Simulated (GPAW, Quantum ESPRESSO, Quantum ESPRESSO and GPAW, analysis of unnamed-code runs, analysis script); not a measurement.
# H_i in AlH3 (R-3c): one cell, two programs (Quantum ESPRESSO and GPAW)

Aim: the levels of H_i in AlH3 (R-3c) from two independent programs, on the same model: a cell of 64 host atoms with 1 H put in. One script applies the same correction to both.

Calculated with Quantum ESPRESSO and GPAW; two programs on one cell.

## (1) Starting point

The cell holds 65 atoms: 16 Al and 49 H. Cell: a = 9.315 Å, b = 9.315 Å, c = 9.315 Å, α = 55.6°, β = 55.6°, γ = 55.6°. It derives from AlH3 (space group R-3c). Nearest the centre at fractional (0.460, 0.107, 0.255): H65 at 0.00 Å, H5 at 1.47 Å, H54 at 1.47 Å, H4 at 1.55 Å, H7 at 1.61 Å, Al1 at 1.64 Å, Al42 at 2.08 Å, H40 at 2.39 Å.

Coordinates:

```
CELL_PARAMETERS angstrom
4.34408 2.50806 7.84861
-4.34408 2.50806 7.84861
0.00000 -5.01612 7.84861
ATOMIC_POSITIONS crystal
Al 0.25000 0.25000 0.25000
Al 0.00000 0.00000 0.00000
H 0.20133 0.37500 0.04867
H 0.37500 0.04867 0.20133
H 0.45133 0.29867 0.12500
H 0.12500 0.45133 0.29867
H 0.29867 0.12500 0.45133
H 0.04867 0.20133 0.37500
Al 0.25000 0.25000 0.75000
Al 0.00000 0.00000 0.50000
H 0.20133 0.37500 0.54867
H 0.37500 0.04867 0.70133
H 0.45133 0.29867 0.62500
H 0.12500 0.45133 0.79867
H 0.29867 0.12500 0.95133
H 0.04867 0.20133 0.87500
Al 0.25000 0.75000 0.25000
Al 0.00000 0.50000 0.00000
H 0.20133 0.87500 0.04867
H 0.37500 0.54867 0.20133
H 0.45133 0.79867 0.12500
H 0.12500 0.95133 0.29867
H 0.29867 0.62500 0.45133
H 0.04867 0.70133 0.37500
Al 0.25000 0.75000 0.75000
Al 0.00000 0.50000 0.50000
H 0.20133 0.87500 0.54867
H 0.37500 0.54867 0.70133
H 0.45133 0.79867 0.62500
H 0.12500 0.95133 0.79867
H 0.29867 0.62500 0.95133
H 0.04867 0.70133 0.87500
Al 0.75000 0.25000 0.25000
Al 0.50000 0.00000 0.00000
H 0.70133 0.37500 0.04867
H 0.87500 0.04867 0.20133
H 0.95133 0.29867 0.12500
H 0.62500 0.45133 0.29867
H 0.79867 0.12500 0.45133
H 0.54867 0.20133 0.37500
Al 0.75000 0.25000 0.75000
Al 0.50000 0.00000 0.50000
H 0.70133 0.37500 0.54867
H 0.87500 0.04867 0.70133
H 0.95133 0.29867 0.62500
H 0.62500 0.45133 0.79867
H 0.79867 0.12500 0.95133
H 0.54867 0.20133 0.87500
Al 0.75000 0.75000 0.25000
Al 0.50000 0.50000 0.00000
H 0.70133 0.87500 0.04867
H 0.87500 0.54867 0.20133
H 0.95133 0.79867 0.12500
H 0.62500 0.95133 0.29867
H 0.79867 0.62500 0.45133
H 0.54867 0.70133 0.37500
Al 0.75000 0.75000 0.75000
Al 0.50000 0.50000 0.50000
H 0.70133 0.87500 0.54867
H 0.87500 0.54867 0.70133
H 0.95133 0.79867 0.62500
H 0.62500 0.95133 0.79867
H 0.79867 0.62500 0.95133
H 0.54867 0.70133 0.87500
H 0.45951 0.10722 0.25492
```

Screening for the image-charge correction: ε∞ = (5.00, 5.00, 5.21) along x, y and z, ε0 = (11.75, 11.75, 14.61) along x, y and z, from a response run on this crystal (DFPT, PBEsol, ph.x of Quantum ESPRESSO) at that run's own cell.

The cell's shortest repeat is 8.7 Å.

## (2) Quantum ESPRESSO: the charge states

Each charge needs its own total energy at its own relaxed structure. The first state starts from small random displacements of the atoms near the defect, and the others from the structure of a charge already relaxed. A uniform background keeps charged cells neutral.

Method: Quantum ESPRESSO plane-wave DFT, PBEsol, GBRV 1.5 PBEsol potentials. One state in full; the table below says how the others differ.

The input, pw.in:

```
&CONTROL
  calculation = 'relax'
  prefix = 'pwscf'
  outdir = './tmp'
  pseudo_dir = './pseudo'
  tprnfor = .true.
  disk_io = 'low'
  nstep = 70
  forc_conv_thr = 0.00097
  etot_conv_thr = 0.0001
/
&SYSTEM
  ibrav = 0
  nat = 65
  ntyp = 2
  ecutwfc = 40
  ecutrho = 324
  nbnd = 53
  occupations = 'fixed'
  tot_charge = -1
  nosym = .true.
/
&ELECTRONS
  conv_thr = 6d-08
  electron_maxstep = 100
  mixing_beta = 0.5
/
&IONS
  ion_dynamics = 'bfgs'
/
ATOMIC_SPECIES
Al    26.9815 al_pbesol_v1.uspp.F.UPF
H      1.0080 h_pbesol_v1.4.uspp.F.UPF
CELL_PARAMETERS angstrom
   4.3440843242    2.5080583060    7.8486105122
  -4.3440843242    2.5080583060    7.8486105122
   0.0000000000   -5.0161164122    7.8486105112
ATOMIC_POSITIONS crystal
Al     0.2536449718    0.2538953918    0.2473082063
Al     0.0000000000    0.0000000000    0.0000000000
[... 1 atom line left out ...]
H      0.3708508738    0.0519594159    0.1977598621
H      0.4526204251    0.2922536163    0.1259704123
[... 1 atom line left out ...]
H      0.2960297752    0.1294823380    0.4543138392
[... 26 atom lines left out ...]
Al     0.4978467091    0.0069285498   -0.0032552633
[... 5 atom lines left out ...]
H      0.5460146632    0.2079757395    0.3743590426
[... 1 atom line left out ...]
Al     0.5025090938    0.0011019131    0.4932329837
[... 4 atom lines left out ...]
H      0.7978291287    0.1226100608    0.9579971354
H      0.5495156117    0.2030986029    0.8785689040
[... 2 atom lines left out ...]
H      0.7019048287    0.8705876579    0.0467666166
[... 2 atom lines left out ...]
H      0.6294299141    0.9479798870    0.3019485604
[... 10 atom lines left out ...]
H      0.4563573795    0.1031207620    0.2569450173
K_POINTS crystal
1
0.25 0.25 0.25 1.0
```

The input, pp_potential.in:

```
&INPUTPP
  prefix = 'pwscf'
  outdir = './tmp'
  filplot = 'potential.dat'
  plot_num = 11
/
&PLOT
  nfile = 1
  filepp(1) = 'potential.dat'
  iflag = 3
  output_format = 6
  fileout = 'potential.cube'
/
```

Started as:

```sh
OMP_NUM_THREADS=1 mpirun -n 4 pw.x -in pw.in > pw.out
OMP_NUM_THREADS=1 mpirun -n 4 pp.x -in pp_potential.in > pp_potential.out
```

The log of the run:

```text
[shortened: banners, details of potentials and solvers, and blank lines are left out]
     bravais-lattice index     =            0
     lattice parameter (alat)  =      17.6021  a.u.
     unit-cell volume          =    3462.3941 (a.u.)^3
     number of atoms/cell      =           65
     number of atomic types    =            2
     number of electrons       =        98.00
     number of Kohn-Sham states=           53
     kinetic-energy cutoff     =      40.0000  Ry
     charge density cutoff     =     324.0000  Ry
     scf convergence threshold =      6.0E-08
     mixing beta               =       0.5000
     number of iterations used =            8  plain     mixing
     energy convergence thresh.=      1.0E-04
     force convergence thresh. =      9.7E-04
     Exchange-correlation= SLA  PW   PSX  PSC
                           (   1   4  10   8   0   0   0)
     nstep                     =           70
     crystal axes: (cart. coord. in units of alat)
               a(1) = (   0.466373   0.269260   0.842612 )
[...]
total energy              =    -162.47702561 Ry
     estimated scf accuracy    <          1.5E-09 Ry
     iteration #  6     ecut=    40.00 Ry     beta= 0.50
[...]
k = 0.0000-0.0000 0.2967 ( 14823 PWs)   bands (ev):
    -7.4670  -6.3682  -5.3969  -5.2776  -5.2230  -5.0889  -5.0641  -5.0038
[...]
highest occupied, lowest unoccupied level (ev):     2.6265    4.5085
!    total energy              =    -162.47702561 Ry
     estimated scf accuracy    <          2.1E-10 Ry
[...]
convergence has been achieved in   6 iterations
     Forces acting on atoms (cartesian axes, Ry/au):
     atom    1 type  1   force =    -0.00044211    0.00022739    0.00014660
[...]
Total force =     0.003831     Total SCF correction =     0.000006
[...]
bfgs converged in  70 scf cycles and  69 bfgs steps
[...]
End of BFGS Geometry Optimization
     Final energy             =    -162.4770256128 Ry
[...]
ATOMIC_POSITIONS (crystal)
Al               0.2621511057        0.2244517054        0.2722074369
[...]
JOB DONE.
```

Wall time 10 min (4 MPI ranks of Arm Neoverse V2, shared host); peak memory 1.2 GiB.

The runs, on 4 MPI ranks of Arm Neoverse V2, shared host:

| charge | moment held (μB) | k-points | occupations | outcome | force calls | largest force component (eV/Å) | time |
| --- | --- | --- | --- | --- | --- | --- | --- |
| −1 | no spin | one point at (¼, ¼, ¼) | fixed | converged | 70 | 0.024 | 10 min |
| −1 | no spin | 2×2×2 shifted by half a step | fixed | converged | 1 | 0.14 | 32 s |
| +1 | no spin | one point at (¼, ¼, ¼) | fixed | converged | 41 | 0.020 | 5.8 min |
| +1 | no spin | 2×2×2 shifted by half a step | fixed | converged | 1 | 0.051 | 28 s |
| 0 | 1 | one point at (¼, ¼, ¼) | fixed | converged | 49 | 0.025 | 15 min |
| 0 | 1 | 2×2×2 shifted by half a step | fixed | converged | 1 | 0.065 | 79 s |

## (3) GPAW: the charge states

Each charge needs its own total energy at its own relaxed structure. GPAW starts from the structures that Quantum ESPRESSO relaxed in the same cell. A uniform background keeps charged cells neutral.

Method: GPAW plane-wave PAW DFT, PBEsol. One state in full; the table below says how the others differ.

The input, run.py:

```python
import numpy as np
from ase.io import read, write
from ase.parallel import parprint, world
from gpaw import GPAW, PW
from gpaw import setup_paths
from ase.optimize import BFGS

setup_paths.insert(0, '.')
atoms = read('POSCAR')
calc = GPAW(mode=PW(550),
            xc='PBEsol',
            kpts=[[0.25, 0.25, 0.25]],
            charge=-1,
            occupations={'name': 'fermi-dirac', 'width': 0.001},
            nbands=57,
            convergence={'density': 1e-05, 'forces': 0.001},
            maxiter=150,
            symmetry='off',
            txt='gpaw.txt')
atoms.calc = calc
opt = BFGS(atoms, trajectory='relax.traj', logfile='-')
done = opt.run(fmax=0.025, steps=80)
parprint('Converged:', done)
energy = atoms.get_potential_energy()
forces = atoms.get_forces()
parprint(f'Energy: {energy:.6f} eV, largest force {np.linalg.norm(forces, axis=1).max():.4f} eV/A')
calc.write('gs.gpw')
write('final.xyz', atoms)
for s in range(calc.get_number_of_spins()):
    parprint('Levels (eV), spin', s, calc.get_eigenvalues(kpt=0, spin=s)[-16:].round(3))
field = calc.get_electrostatic_potential()
if world.rank == 0:
    np.save('potential.npy', field)
field = calc.get_pseudo_density()
if world.rank == 0:
    np.save('density.npy', field)
```

The input, POSCAR:

```
Al H  Al H  Al H  Al H  Al H  Al H  Al H  Al H 
 1.0000000000000000
     4.3440843242390308    2.5080583060399326    7.8486105121096168
    -4.3440843242390308    2.5080583060399388    7.8486105121096168
     0.0000000000000000   -5.0161164121917476    7.8486105112058651
 Al  H   Al  H   Al  H   Al  H   Al  H   Al  H   Al  H   Al  H  
   2   6   2   6   2   6   2   6   2   6   2   6   2   6   2   7
Direct
  0.2621511057418125  0.2244517053886789  0.2722074368599099
  0.0037235225373090 -0.0027046863432491 -0.0019906070925203
[... 1 atom line left out ...]
  0.3174854032153956  0.0857868073650767  0.1632602012181600
  0.4517634287963815  0.2975165544169491  0.1246267351595471
[... 1 atom line left out ...]
  0.2497096876507836  0.1709927752729420  0.4932494301767286
[... 26 atom lines left out ...]
  0.4938718250224760  0.0055556228269517 -0.0045383266135236
[... 5 atom lines left out ...]
  0.5493884940125716  0.2011426840983962  0.3617231622357019
[... 1 atom line left out ...]
  0.4846408240022700  0.0085441328501184  0.4823849901062606
[... 4 atom lines left out ...]
  0.7991278068148178  0.1244399196523873  0.9523884080145079
  0.5474073841321699  0.2069162803533642  0.8724916387071174
[... 2 atom lines left out ...]
  0.6815881442377268  0.8940679749156728  0.0655478312263632
[... 2 atom lines left out ...]
  0.7028959723968644  0.9184273445329298  0.3157082923318326
[... 10 atom lines left out ...]
  0.4484178670135566  0.0107376554174307  0.3172072426663488
```

Started as:

```sh
gpaw-setup -f PBEsol Al H
OMP_NUM_THREADS=1 mpirun -n 4 gpaw python run.py > stdout
```

The log of the run:

```text
[shortened: banners, details of potentials and solvers, and blank lines are left out]
Input parameters:
  mode=PW(ecut=550.0),
  charge=-1,
  convergence={'density': 1e-05, 'forces': 0.001},
  kpts=KPoints(kpts=array([[0.25, 0.25, 0.25]])),
  maxiter=150,
  nbands=57,
  occupations=Occupations(name='fermi-dirac', width=0.001),
  symmetry=Symmetry(point_group=False, time_reversal=False),
  xc=XC(name='PBEsol')
Atoms  # Å, Bohr magnetons
|    | symbol |         x |         y |         z |    initial magnetic moments |
|  0 |     Al |  0.163769 | -0.144996 |  5.955606 | ( 0.0000,  0.0000,  0.0000) |
[...]
Unit cell  # Å
| periodic |         x |         y |        z |  lengths |    angles |
|      yes |  4.344084 |  2.508058 | 7.848611 | 9.314618 | 55.598204 |
|      yes | -4.344084 |  2.508058 | 7.848611 | 9.314618 | 55.598204 |
|      yes |  0.000000 | -5.016116 | 7.848611 | 9.314618 | 55.598204 |
Number of symmetries: 1
[...]
Fermi level: 2.763
[...]
| band index |      eig [eV] | occ [0-2] |
|          0 |        -7.931 |     2.000 |
[...]
Gap: 1.931 eV
[...]
Forces  # eV/Ang
|        x |        y |        z |
| -0.01918 |  0.01069 | -0.00238 |  # Al   0
[...]
SCF iterations
|iter     | |      energy | eigst |  dens |force |
[...]
Converged in 8 steps
[...]
Energy contributions relative to reference atoms: (reference = -106042.019857)
Energy contributions:
  Kinetic:         227.601896
  Coulomb:        -203.195749
  Zero:             -0.146196
  External:          0.000000
  Xc:             -249.922355
  Entropy:          -0.000000
[...]
Free energy:    -225.662404
  Extrapolated:   -225.662404
[...]
Fermi level: 2.763
[...]
| band index |      eig [eV] | occ [0-2] |
|          0 |        -7.926 |     2.000 |
[...]
Gap: 1.934 eV
[...]
Forces  # eV/Ang
|        x |        y |        z |
|  0.00734 | -0.00594 |  0.00461 |  # Al   0
[key lines of the parts left out:]
dipole moment: (-12.521340, -24.928947, -11.355859)  # |e|*Ang
```

The runs, on 4 MPI ranks of Arm Neoverse V2, shared host:

| charge | moment held (μB) | k-points | occupations | outcome | force calls | largest force component (eV/Å) |
| --- | --- | --- | --- | --- | --- | --- |
| −1 | no spin | one point at (¼, ¼, ¼) | 0.001 eV wide | converged | 6 | 0.018 |
| −1 | no spin | 2×2×2 shifted by half a step | 0.001 eV wide | converged | 1 | 0.16 |
| +1 | no spin | one point at (¼, ¼, ¼) | 0.001 eV wide | converged | 7 | 0.020 |
| +1 | no spin | 2×2×2 shifted by half a step | 0.001 eV wide | converged | 1 | 0.046 |
| 0 | 1 | one point at (¼, ¼, ¼) | 0.001 eV wide | converged | 11 | 0.016 |
| 0 | 1 | 2×2×2 shifted by half a step | 0.001 eV wide | converged | 1 | 0.070 |

## (4) Corrections

A charged cell interacts with its periodic copies and the background. The energy of a point charge, screened by the host's static dielectric constant, removes the leading part. The potential at far atoms (Gaussian weight of 0.7 Å), less the host's and less the model's, gives a shift, which enters times the charge. Each program has its own host run, band edges and elemental references.

Quantum ESPRESSO, by state, in eV:

| charge | moment (μB) | energy over the host, electrons at the valence top | point-charge term | shift at far sites | its spread | correction |
| --- | --- | --- | --- | --- | --- | --- |
| −1 | 0 | -11.366 | 0.206 | 0.152 | 0.097 | 0.054 |
| +1 | 0 | -16.852 | 0.206 | 0.009 | 0.166 | 0.214 |
| 0 | 1 | -13.629 | 0.000 | 0.068 | 0.174 | 0.000 |

GPAW, by state, in eV:

| charge | moment (μB) | energy over the host, electrons at the valence top | point-charge term | shift at far sites | its spread | correction |
| --- | --- | --- | --- | --- | --- | --- |
| −1 | 0 | 0.877 | 0.206 | 0.150 | 0.097 | 0.055 |
| +1 | 0 | -4.635 | 0.206 | 0.006 | 0.170 | 0.212 |
| 0 | 1 | -1.374 | 0.000 | 0.064 | 0.174 | 0.000 |

## (5) Side by side

Gap and levels in eV, each from its own valence top; in brackets without the correction:

| program | gap | (+1/0) | (0/−1) |
| --- | --- | --- | --- |
| Quantum ESPRESSO | 2.307 | 3.009 (3.223) | 2.317 (2.263) |
| GPAW | 2.353 | 3.049 (3.261) | 2.306 (2.251) |

Formation energies in eV, Fermi level at the valence top, the exchanged atoms taken from or given to their elements:

| charge | Quantum ESPRESSO | GPAW | difference |
| --- | --- | --- | --- |
| +1 | -1.046 | -1.060 | -0.014 |
| 0 | 1.962 | 1.989 | 0.027 |
| −1 | 4.279 | 4.295 | 0.016 |

## (6) What came out

```yaml
difference_in_the_gap: 0.046 eV
largest_difference_in_a_level: 0.040 eV
largest_difference_in_a_formation_energy: 0.027 eV
```

The corrected levels differ by at most 0.040 eV, at (+1/0), the gaps by 0.046 eV and the formation energies by 0.027 eV. Quantum ESPRESSO gives no stable level inside the gap between charges −1 and +1 (the lowest state changes at (+1/−1) 2.66 eV), in a gap of 2.31 eV. GPAW gives no stable level inside the gap between charges −1 and +1 (the lowest state changes at (+1/−1) 2.68 eV), in a gap of 2.35 eV. From the first structures the second relaxations gained at most 0.004 eV. The remarks that follow take the numbers of Quantum ESPRESSO. Of the steps between neighbouring charges, (+1/0) (3.01 eV) and (0/−1) (2.32 eV) lie outside the gap. Where such a step puts a carrier into a host band, it costs more at these k-points than at the band edge (no band-filling term is applied), and its value means little; where the carrier stays bound, the too small gap or a large relaxation puts the step outside. The step into charge 0 lies higher than the step out of it, so by these energies that charge is never the lowest (negative-U order). At charge 0 the farther half of the atoms holds 50 % of the site moments, so the unpaired carrier is spread over the cell. At charge 0 the highest filled level, taken at these k-points, reaches the height of the host's conduction bottom or passes it, so a bound state there is at best a resonance with the band. The largest move off an ideal site is 0.8 Å at charge −1 and 1.2 Å at +1; each charge was relaxed from one start, so a lower structure may have been missed. The added atom ends up to 1.2 Å from its starting site, where the model charge stands; other sites weren't tried, so a charge may sit in a place that isn't its lowest. The potential shift scatters over the far sites; times the charge that is up to 0.17 eV, a measure of how far the corrections hold. At the relaxations' single k-point the defect-free supercell missed the unit cell's energy by 0.02 eV an atom, so the energies were taken again on a 2×2×2 mesh, where forces reach 0.14 eV/Å: the structures are not quite minima there. Under Al-rich conditions the lowest formation energy of the charges run is negative for Fermi levels from 0.00 to 0.99 eV. Under H-rich conditions the lowest formation energy of the charges run is negative for Fermi levels from 0.00 to 1.05 eV. The elemental reference is the H2 molecule, taken at 0 K, with no correction of the binding and no zero-point energy. Core time for the states listed: 2.2 h with Quantum ESPRESSO, the first from displaced ideal sites and the others chained to it, on shared hosts. Agreement tests the programs, not the model: both share the functional, the cell, the sampling and the correction. What this leaves open: periodic copies of the defect are only 8.7 Å apart; PBEsol makes the gap too small and tends to spread out bound carriers; force components of up to 0.16 eV/Å remain in a run at the final settings.

[Logs are printed without paths, hosts, clocks, repeated set-up lines and the standing remarks that a program may print on its own settings, such as how far it seeks lower states.]

[Hosts, paths, dates, database ids (printed as entryN), source tags and the programs' standing remarks are cut or masked in the printed files.]

[Where a table of states has a column of steps, it counts the stored structures, which are thinned; the runs took as many ionic steps or more.]

[For some hosts the program warned that the k-mesh of the response run may be too coarse for force constants and the static dielectric constant; such warnings are not shown here.]

[This study's Quantum ESPRESSO runs used version 7.5.]
